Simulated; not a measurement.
**Angle-resolved view of the (111) face of bcc Li (12-atom slab)**

Wanted: the bands by layer, the work function or ionisation potential, and valence spectra of the (111) face of bcc Li (12-atom slab).

Program: an electronic-structure code. Level of theory: DFT, LDA, plane-wave PAW, default files, scalar-relativistic. Results are calculated unless marked as measured.

**1. The starting structure**

Symmetry: Im-3m, No. 229, cubic system. Conventional cell: a = 3.509 Å, b = 3.509 Å, c = 3.509 Å, α = 90.00°, β = 90.00°, γ = 90.00°. Li has 8 Li at 3.04 Å nearest.

Coordinates:

```cif
data_structure
_symmetry_space_group_name_H-M 'P 1'
_symmetry_Int_Tables_number 1
_cell_length_a 3.0391
_cell_length_b 3.0391
_cell_length_c 3.0391
_cell_angle_alpha 109.471
_cell_angle_beta 109.471
_cell_angle_gamma 109.471
_cell_volume 21.61
loop_
_atom_site_label
_atom_site_type_symbol
_atom_site_fract_x
_atom_site_fract_y
_atom_site_fract_z
_atom_site_occupancy
Li1 Li 0.00000 0.00000 0.00000 1
```

**2. The crystal that the slab is cut from**

The crystal itself, as given and without relaxation, is the reference for what the surface changes.

input.yaml reads:

```yaml
crystal:
  lattice:
    - [-1.75465, 1.75465, 1.75465]
    - [1.75465, -1.75465, 1.75465]
    - [1.75465, 1.75465, -1.75465]
  atoms:
    - { symbol: Li, position: [0.0, 0.0, 0.0] }
kpoints:
  mp_grid: { grid: [16, 16, 16] }
scf:
  occupations: { method: fermi_dirac, width: 0.05 }
  n_extra_bands: 12
hamiltonian:
  xc: lda
  pseudopotentials: { kind: paw }
output:
  forces: true
  stress: true
  efg: { contact_densities: true }
  dos:
    projected: true
    de: 0.05
    e_range: [-30, 12]
    nscf_kmesh: { grid: [22, 22, 22] }
```

Run with:

```bash
$ dft run input.yaml --threads 2 --pin off --max-ram 4096MiB --backend cpu --events-out ev --progress --plain --runs-dir out
```

Numbers of over 12 decimals in the logs are rounded to 6 here.

What it wrote:

```text
scf.n_extra_bands = 12 over 2 filled bands (N_el = 3.0): the run solves 14 bands
Engine: dft, aarch64-unknown-linux-gnu
Pseudopotentials: kind: paw
Pseudopotential: Li, paw, valence charge 3, recommended cutoff 420 eV (normal), Li.paw
Functional definition: SPW92
  exchange = slater_x
  correlation = pw_c
Crystal: 1 atoms, lattice volume = 21.609 Å³
Basis set: ecut = 420 eV, 429 PW (Γ)
Bands: 14, of which v1, the nominal top of the filled ones, is band 2 counted from 1 (1 counted from 0)
Symmetry: 48 space group operations
Space group: Im-3m (ITA 229), of the structure as read, at distance tolerance 2.8e-5 Å
k-points: 145 of 4096
Non-local potential: Li, projectors of the file, l = 0: 3, l = 1: 2, l = 2: 1
PAW form: soft (Blöchl's): semilocal exchange-correlation on the pseudo side does not see the compensation charge
PAW one-centre angular grid: Li, 110 points (default); XC on 64 Gauss nodes
Initial density: superposition of atomic densities (neutral atoms: chi_scale 0, normalization atom), corrected by the library's trained network
Initial wavefunctions: pseudopotential atomic-orbital guess
Functional: x = slater, c = lda
SCF iter   1: F=—  HF=-201.632670 eV  |F-HF|=—  |Δ(HF+E_count)|=         —  Δρ=4.24e-3  dr2=1.04e-3  ethr=1.77e-3  ⟨swp⟩=4.0  Hψ=9605  notcnv=0  defer=406
preconditioner: auto → none  [metal: Δε(μ)=0.034 eV  Ē_g=21.113 eV  σ=0.050 eV  W_gap=0.17  n_scr=0 (ndim 8)  ℏωp=8.0 eV  f_vac=0.000  D(μ)=0.56/eV (n_scr^D=0)]
SCF iter   2: F=—  HF=-201.629017 eV  |F-HF|=—  |Δ(HF+E_count)|=   3.65e-3  Δρ=1.66e-3  dr2=1.58e-4  ethr=3.46e-5  ⟨swp⟩=2.0  Hψ=4188  notcnv=0  defer=707
SCF iter   3: F=—  HF=-201.628405 eV  |F-HF|=—  |Δ(HF+E_count)|=   6.13e-4  Δρ=6.60e-5  dr2=1.19e-6  ethr=5.26e-6  ⟨swp⟩=2.0  Hψ=1999  notcnv=0  defer=707
SCF iter   4: F=—  HF=-201.628405 eV  |F-HF|=—  |Δ(HF+E_count)|=   5.27e-7  Δρ=3.66e-6  dr2=2.87e-9  ethr=3.96e-8  ⟨swp⟩=1.0  Hψ=1167  notcnv=0  defer=707
iter 5 did not close the SCF: its close was put off for the readings that it lacked (scf_convergence_deferred on its scf_iter line)
SCF iter   5: F=-201.628405 eV  HF=-201.628405 eV  |F-HF|=2.27e-12  |Δ(HF+E_count)|=   1.70e-9  Δρ=1.18e-7  dr2=1.63e-12  ethr=9.55e-11  ⟨swp⟩=1.5  Hψ=1239  notcnv=0  defer=707
SCF iter   6: F=-201.628405 eV  HF=-201.628405 eV  |F-HF|=0.00e0  |Δ(HF+E_count)|=  2.02e-12  Δρ=4.37e-9  dr2=1.61e-15  ethr=1.00e-12  ⟨swp⟩=5.4  Hψ=8913  notcnv=0
SCF 1 converged in 6 iterations: F = -201.628405 eV  dr2 = 1.61e-15
  greatest PAW one-centre occupation: 1.000 electrons in one spin orbital (limit 2), on the Li atom at site 0 (counted from 0), in its partial waves of l = 0
NSCF: frozen V_eff on 328 k-points
SCF converged after 6 iterations
Free energy (F): -201.628405 eV
Harris-Foulkes:  -201.628405 eV  (|F-HF|=0.00e0)
Internal energy: -201.624006 eV  (E = F + TS)
E sigma→0 (E₀):  -201.626205 eV
Entropy (-TS):   -0.004399 eV (-4.399 meV/atom)
Fermi energy:    0.707356 eV
--- Per-component energies (eV) ---
  E_band       = -90.599893
  E_kinetic    = 20.939647
  E_local      = -133.704381  (includes V_loc(G=0)·N_el)
  E_nonlocal   = -33.117545
  E_hartree    = 39.630479
  E_xc         = -9.719052
  E_vxc        = -12.664284  (∫ρ·V_xc dr)
  E_paw        = -18.455568  (= ΣΔE_a)
  E_vpaw       = -11.314298  (= ΣTr[D̂ρ^β])
  E_aug_tail   = 0.000010  (compensation charges beyond the density's cutoff)
  E_ewald      = -67.197595
  E_smearing   = -0.004399  (= −TS)
  E_closure    = 0.000000  (closes the sum)
  Σ components = -201.628405   (vs F -201.628405, Δ=0.00e0)
--- Forces (eV/Å), atoms counted from 1 ---
  atom   1  Li     0.00000000     0.00000000    -0.00000000
  max |Σ_I F_I| component: 1.62e-32 eV/Å
--- Stress (GPa, compression-positive) ---
       -1.551375      -0.000000       0.000000
       -0.000000      -1.551375       0.000000
       -0.000000       0.000000      -1.551375
  P = ⅓ Tr σ = -1.5514 GPa (-15.514 kbar)
--- PAW observables at the nuclei: V_zz in 10²¹ V/m², potentials from the cell's mean, atoms counted from 1 ---
  atom   1  Li V_zz =    -0.000000   η = 0.0000   by run symmetry: forbidden
            electrostatic potential = -159.737701 V   contact ρ = 91.635567 e/Å³
--- Band table (eV; the first three rows and the last of 145) ---
  k-point 0: bands = [-45.0078, -2.7134, 14.4023, 14.4023, 14.4023, 19.2873, ... 8 higher]
  k-point 1: bands = [-45.0071, -2.6423, 13.9588, 14.0655, 14.2905, 18.2237, ... 8 higher]
  k-point 2: bands = [-45.0053, -2.4287, 12.6493, 13.3306, 13.9720, 17.1859, ... 8 higher]
  k-point 144: bands = [-44.9795, 5.9232, 5.9232, 5.9232, 8.2789, 8.2789, ... 8 higher]
```

Run time: 2.1 s. Hardware: 2 threads of Arm Neoverse V2, shared host; peak memory 0.29 GiB.

This step gave:

```yaml
free_energy: -201.6284 eV
energy_at_zero_smearing: -201.6262 eV
smearing_term_ts: 0.004399 eV
fermi_energy: 0.7074 eV
symmetry_operations: 48
pressure: -1.551 GPa
zero_of_energy: Fermi level
share_of_occupied_states_in_no_projected_shell: 0.0905 of the occupied states in the window
dos_at_the_fermi_level: 0.4945 states/eV/cell
```

This run's widths, added to any smearing of the DOS itself: Gaussian 0.45 eV, Lorentzian 0.1 eV plus 0.05 an eV of depth. Intensity against binding energy, zero at the Fermi level; values in % of the maximum within 13 eV:

| binding energy (eV) | 21.2 eV | 40.8 eV | 1486.7 eV = 9251.7 eV |
| --- | --- | --- | --- |
| -1.38 | 1.14 | 1.14 | 1.14 |
| -1.18 | 1.40 | 1.40 | 1.40 |
| -1.07 | 1.57 | 1.57 | 1.57 |
| -0.88 | 2.05 | 2.05 | 2.05 |
| -0.68 | 2.94 | 2.93 | 2.93 |
| -0.47 | 5.51 | 5.48 | 5.43 |
| -0.38 | 8.90 | 8.81 | 8.72 |
| -0.17 | 26.1 | 25.8 | 25.5 |
| 0.03 | 58.6 | 57.9 | 57.3 |
| 0.12 | 74.9 | 74.2 | 73.5 |
| 0.33 | 94.9 | 94.4 | 93.9 |
| 0.53 | 99.9 | 99.8 | 99.7 |
| 0.62 | 99.8 | 99.9 | 100.0 |
| 0.82 | 98.1 | 98.5 | 98.8 |
| 1.02 | 95.3 | 95.9 | 96.4 |
| 1.23 | 91.9 | 92.6 | 93.2 |
| 1.32 | 90.0 | 90.7 | 91.4 |
| 1.52 | 85.8 | 86.7 | 87.4 |
| 1.73 | 81.3 | 82.1 | 82.9 |
| 1.82 | 78.8 | 79.7 | 80.5 |
| 2.02 | 73.6 | 74.5 | 75.3 |
| 2.23 | 68.0 | 68.8 | 69.5 |
| 2.33 | 64.9 | 65.7 | 66.4 |
| 2.52 | 58.3 | 59.0 | 59.7 |
| 2.73 | 50.8 | 51.4 | 52.0 |
| 2.92 | 42.1 | 42.6 | 43.1 |
| 3.02 | 37.1 | 37.6 | 38.0 |
| 3.23 | 26.1 | 26.4 | 26.7 |
| 3.42 | 15.3 | 15.5 | 15.7 |
| 3.52 | 11.0 | 11.1 | 11.2 |
| 3.73 | 5.52 | 5.58 | 5.65 |
| 3.92 | 3.17 | 3.21 | 3.24 |
| 4.03 | 2.57 | 2.60 | 2.63 |
| 4.22 | 1.86 | 1.88 | 1.90 |
| 4.42 | 1.45 | 1.46 | 1.48 |
| 4.62 | 1.17 | 1.18 | 1.20 |
| 4.72 | 1.07 | 1.08 | 1.09 |
| 4.92 | 0.897 | 0.906 | 0.915 |

Recipe: projected DOS times atomic cross section and asymmetry factor (linear light, 54.7° from the polarisation), occupied states only, Fermi edge at 300 K, a Lorentzian width of 0.1 eV growing by 0.05 eV per eV of binding energy, and a resolution of 0.45 eV. Curves are cut 10 eV under the photon energy, above any shell that the free atom's threshold puts out of reach, or at the lower edge of the window: 5 eV at 21.2 eV, 5 eV at 40.8 eV, 5 eV at 1486.7 eV and 5 eV at 9251.7 eV. Matrix elements of the solid and inelastic losses aren't modelled, nor non-dipole terms, which matter above 3 keV.

How the area divides among the shells (%):

| shell | 21.2 eV | 40.8 eV | 1486.7 eV | 9251.7 eV |
| --- | --- | --- | --- | --- |
| Li 2s | 98.4 | 99.2 | 100.0 | 100.0 |
| Li 2p* | 1.6 | 0.8 | 0.0 | 0.0 |

At the Fermi level the DOS is 0.49 states/eV a cell.

**3. Relaxation**

System of this step: Li. The cell holds 12 atoms: 12 Li. Its edges and angles: a = 4.963 Å, b = 4.963 Å, c = 24.144 Å, α = 90.0°, β = 90.0°, γ = 60.0°. It derives from Li. How the cell was made: stoichiometric; both faces alike. Regions: L1, 1 atom (1 Li); L2, 1 atom (1 Li); L3, 1 atom (1 Li); mid, 4 atoms (4 Li); rest, 5 atoms (5 Li). Vacuum lies along c.

Levels and vacuum steps follow bond lengths, so the atoms are relaxed first. 4 atoms are held to stand for the bulk.

input.yaml reads:

```yaml
crystal:
  lattice:
    - [4.9628996544, 0.0, 0.0]
    - [2.4814498272, 4.2979971772, 0.0]
    - [0.0, 0.0, 24.1435241482]
  atoms:
    - { symbol: Li, position: [0.0, 0.0, 0.730776669] }
    - { symbol: Li, position: [0.333333333, 0.333333333, 0.688817274] }
    - { symbol: Li, position: [0.666666667, 0.666666667, 0.64685788] }
    - { symbol: Li, position: [0.0, 0.0, 0.604898486] }
    - { symbol: Li, position: [0.333333333, 0.333333333, 0.562939091] }
    - { symbol: Li, position: [0.666666667, 0.666666667, 0.520979697] }
    - { symbol: Li, position: [0.0, 0.0, 0.479020303] }
    - { symbol: Li, position: [0.333333333, 0.333333333, 0.437060909] }
    - { symbol: Li, position: [0.666666667, 0.666666667, 0.395101514] }
    - { symbol: Li, position: [0.0, 0.0, 0.35314212] }
    - { symbol: Li, position: [0.333333333, 0.333333333, 0.311182726] }
    - { symbol: Li, position: [0.666666667, 0.666666667, 0.269223331] }
kpoints:
  mp_grid: { grid: [6, 6, 1] }
scf:
  occupations: { method: fermi_dirac, width: 0.05 }
  n_extra_bands: 11
hamiltonian:
  xc: lda
  pseudopotentials: { kind: paw }
output:
  forces: true
  write_potential: true
  volumetric_format: []
relax:
  f_tol: 0.03
  max_steps: 45
  constraints: [{ sites: [4, 5, 6, 7] }]
```

What it wrote:

```text
[...]
Crystal: 12 atoms, lattice volume = 514.994 Å³
Basis set: ecut = 420 eV, 10083 PW (Γ)
Bands: 29, of which v1, the nominal top of the filled ones, is band 18 counted from 1 (17 counted from 0)
Symmetry: 12 space group operations
[...]
k-points: 7 of 36
[...]
SCF iter   1: F=—  HF=-2417.985296 eV  |F-HF|=—  |Δ(HF+E_count)|=         —  Δρ=3.10e-3  dr2=3.44e-2  ethr=1.77e-3  ⟨swp⟩=11.7  Hψ=1334  notcnv=0
[...]
SCF iter   6: F=-2417.930083 eV  HF=-2417.930083 eV  |F-HF|=8.61e-9  |Δ(HF+E_count)|=   6.85e-8  Δρ=1.26e-6  dr2=2.69e-8  ethr=1.07e-9  ⟨swp⟩=6.7  Hψ=942  notcnv=0
SCF 1 converged in 6 iterations: F = -2417.930083 eV  dr2 = 2.69e-8
[...]
relax step   1: F+E_penalty+E_count = -2417.93008289 eV  Δ(F+E_penalty+E_count) = +0.000e0 eV  max|allowed force component| = 2.168e-1 eV/Å  Δτ_max = 0.0000 Å  (6 SCF iters, dr2 threshold 2.25e-5 eV, accepted)
[...]
iter 1 solved again at ethr=4.62e-4 eV; its pass at ethr=3.10e-3 eV (dr2=1.66e-1 eV) is discarded
[...]
SCF iter   5: F=-2418.002026 eV  HF=-2418.002026 eV  |F-HF|=1.23e-7  |Δ(HF+E_count)|=   3.98e-6  Δρ=8.36e-6  dr2=7.83e-7  ethr=8.16e-9  ⟨swp⟩=9.9  Hψ=1208  notcnv=0
SCF 2 converged in 5 iterations: F = -2418.002026 eV  dr2 = 7.83e-7
relax step   2: F+E_penalty+E_count = -2418.00202645 eV  Δ(F+E_penalty+E_count) = -7.194e-2 eV  max|allowed force component| = 6.045e-2 eV/Å  Δτ_max = 0.1924 Å  (5 SCF iters, dr2 threshold 2.94e-6 eV, accepted)
SCF iter   1: F=—  HF=-2418.015910 eV  |F-HF|=—  |Δ(HF+E_count)|=         —  Δρ=1.14e-3  dr2=8.01e-2  ethr=1.35e-3  ⟨swp⟩=3.0  Hψ=544  notcnv=0  defer=8
[...]
SCF iter   6: F=-2418.011442 eV  HF=-2418.011442 eV  |F-HF|=4.33e-9  |Δ(HF+E_count)|=   3.31e-7  Δρ=1.42e-6  dr2=3.00e-8  ethr=2.78e-10  ⟨swp⟩=8.4  Hψ=916  notcnv=0
SCF 3 converged in 6 iterations: F = -2418.011442 eV  dr2 = 3.00e-8
relax step   3: F+E_penalty+E_count = -2418.01144211 eV  Δ(F+E_penalty+E_count) = -9.416e-3 eV  max|allowed force component| = 1.450e-2 eV/Å  Δτ_max = 0.0933 Å  (6 SCF iters, accepted)
NSCF: frozen V_eff on 7 k-points
the search or the solves at the SCF's close seem to have found levels that the self-consistency loop had missed (the run counts 1). By its estimate they hold under 1e-12 electrons; where the run keeps them, the occupations were computed again with them
SCF converged after 6 iterations
Free energy (F): -2418.011442 eV
[...]
Internal energy: -2417.942424 eV  (E = F + TS)
E sigma→0 (E₀):  -2417.976933 eV
Entropy (-TS):   -0.069018 eV (-5.751 meV/atom)
Fermi energy:    -1.032883 eV
[...]
--- Forces (eV/Å), atoms counted from 1 ---
  atom   1  Li     0.00000000    -0.00000000    -0.00539328
  atom   2  Li    -0.00000000    -0.00000000     0.01449684
  atom   3  Li     0.00000000    -0.00000000    -0.00209036
  atom   4  Li    -0.00000000    -0.00000000    -0.00692057
  atom   5  Li    -0.00000000    -0.00000000    -0.18720822
  atom   6  Li    -0.00000000     0.00000000     0.03172837
  atom   7  Li    -0.00000000    -0.00000000    -0.03172837
  atom   8  Li     0.00000000     0.00000000     0.18720822
  atom   9  Li    -0.00000000     0.00000000     0.00692057
  atom  10  Li     0.00000000     0.00000000     0.00209036
  atom  11  Li    -0.00000000     0.00000000    -0.01449684
  atom  12  Li     0.00000000     0.00000000     0.00539328
  max |Σ_I F_I| component: 5.38e-17 eV/Å
--- Band table (eV; the first three rows and the last of 7) ---
  k-point 0: bands = [... 14 lower, -3.1920, -2.2515, -1.2855, -0.2072, 0.7818, 1.2076, 1.2076, 1.3170, ... 7 higher]
  k-point 1: bands = [... 14 lower, -3.0221, -2.0763, -1.1156, -0.2481, -0.0710, 0.1541, 0.1663, 0.6145, ... 7 higher]
  k-point 2: bands = [... 14 lower, -2.5140, -1.6941, -1.5559, -1.2939, -0.7003, -0.4965, -0.4566, -0.0429, ... 7 higher]
  k-point 6: bands = [... 14 lower, -2.3763, -1.9885, -1.9885, -1.9715, -1.1759, -1.1759, -1.1354, -0.3162, ... 7 higher]
--- Relaxed structure (3 steps of the walk, 3 accepted, 0 SCFs on fresh bases) ---
  F+E_penalty+E_count = -2418.01144211 eV   max|allowed force component| = 1.450e-2 eV/Å
  atoms:
    - { symbol: Li, position: [8.82397410652163e-19, -1.764794821304326e-18, 0.722287] }
    - { symbol: Li, position: [0.333333, 0.333333, 0.677185] }
    - { symbol: Li, position: [0.666667, 0.666667, 0.647337] }
    - { symbol: Li, position: [1.4406234517454705e-19, -2.8812469034909434e-19, 0.603513] }
    - { symbol: Li, position: [0.333333, 0.333333, 0.562939091] }
    - { symbol: Li, position: [0.666667, 0.666667, 0.520979697] }
    - { symbol: Li, position: [0.0, 0.0, 0.479020303] }
    - { symbol: Li, position: [0.333333, 0.333333, 0.437061] }
    - { symbol: Li, position: [0.666667, 0.666667, 0.396487] }
    - { symbol: Li, position: [0, 0, 0.352663] }
    - { symbol: Li, position: [0.333333, 0.333333, 0.322815] }
    - { symbol: Li, position: [0.666667, 0.666667, 0.277713] }
```

Wall time 8.9 s (2 threads); peak memory 0.59 GiB; 17 s of CPU time.

Relaxation path:

| step | energy less that of the first step (eV) | largest force component (eV/Å) |
| --- | --- | --- |
| 1 | 0.0000 | 0.2168 |
| 2 | -0.0719 | 0.0605 |
| 3 | -0.0814 | 0.0145 |

Forces are held to the 12 operations that the run works with; a distortion that breaks them can't arise in this run.

The atoms that moved most (Å):

| atom | dx | dy | dz | length |
| --- | --- | --- | --- | --- |
| Li2 | 0.000 | 0.000 | -0.281 | 0.281 |
| Li11 | 0.000 | 0.000 | 0.281 | 0.281 |
| Li12 | 0.000 | 0.000 | 0.205 | 0.205 |
| Li1 | 0.000 | 0.000 | -0.205 | 0.205 |
| Li9 | 0.000 | 0.000 | 0.033 | 0.033 |
| Li4 | 0.000 | 0.000 | -0.033 | 0.033 |
| Li3 | 0.000 | 0.000 | 0.012 | 0.012 |
| Li10 | 0.000 | 0.000 | -0.012 | 0.012 |

This step gave:

- free energy: -2418.0114 eV
- energy at zero smearing: -2417.9769 eV
- smearing term TS: 0.06902 eV
- Fermi energy: -1.033 eV
- symmetry operations: 12
- work function, upper face: 3.021 eV
- work function, lower face: 3.021 eV

The relaxation ends 6.8 meV an atom lower, with a largest force component of 0.014 eV/Å on the free atoms.

[end of part 1 of 3]

[Logs are printed without paths, hosts, clocks, repeated set-up lines and the standing remarks that a program may print on its own settings, such as how far it seeks lower states.]

[Hosts, paths, dates, database ids (printed as entryN), source tags and the programs' standing remarks are cut or masked in the printed files.]

[Maps of the electrostatic potential energy from the program leave out the sawtooth potential of an applied field or a dipole correction, so their vacuum need not be flat; work functions include it.]
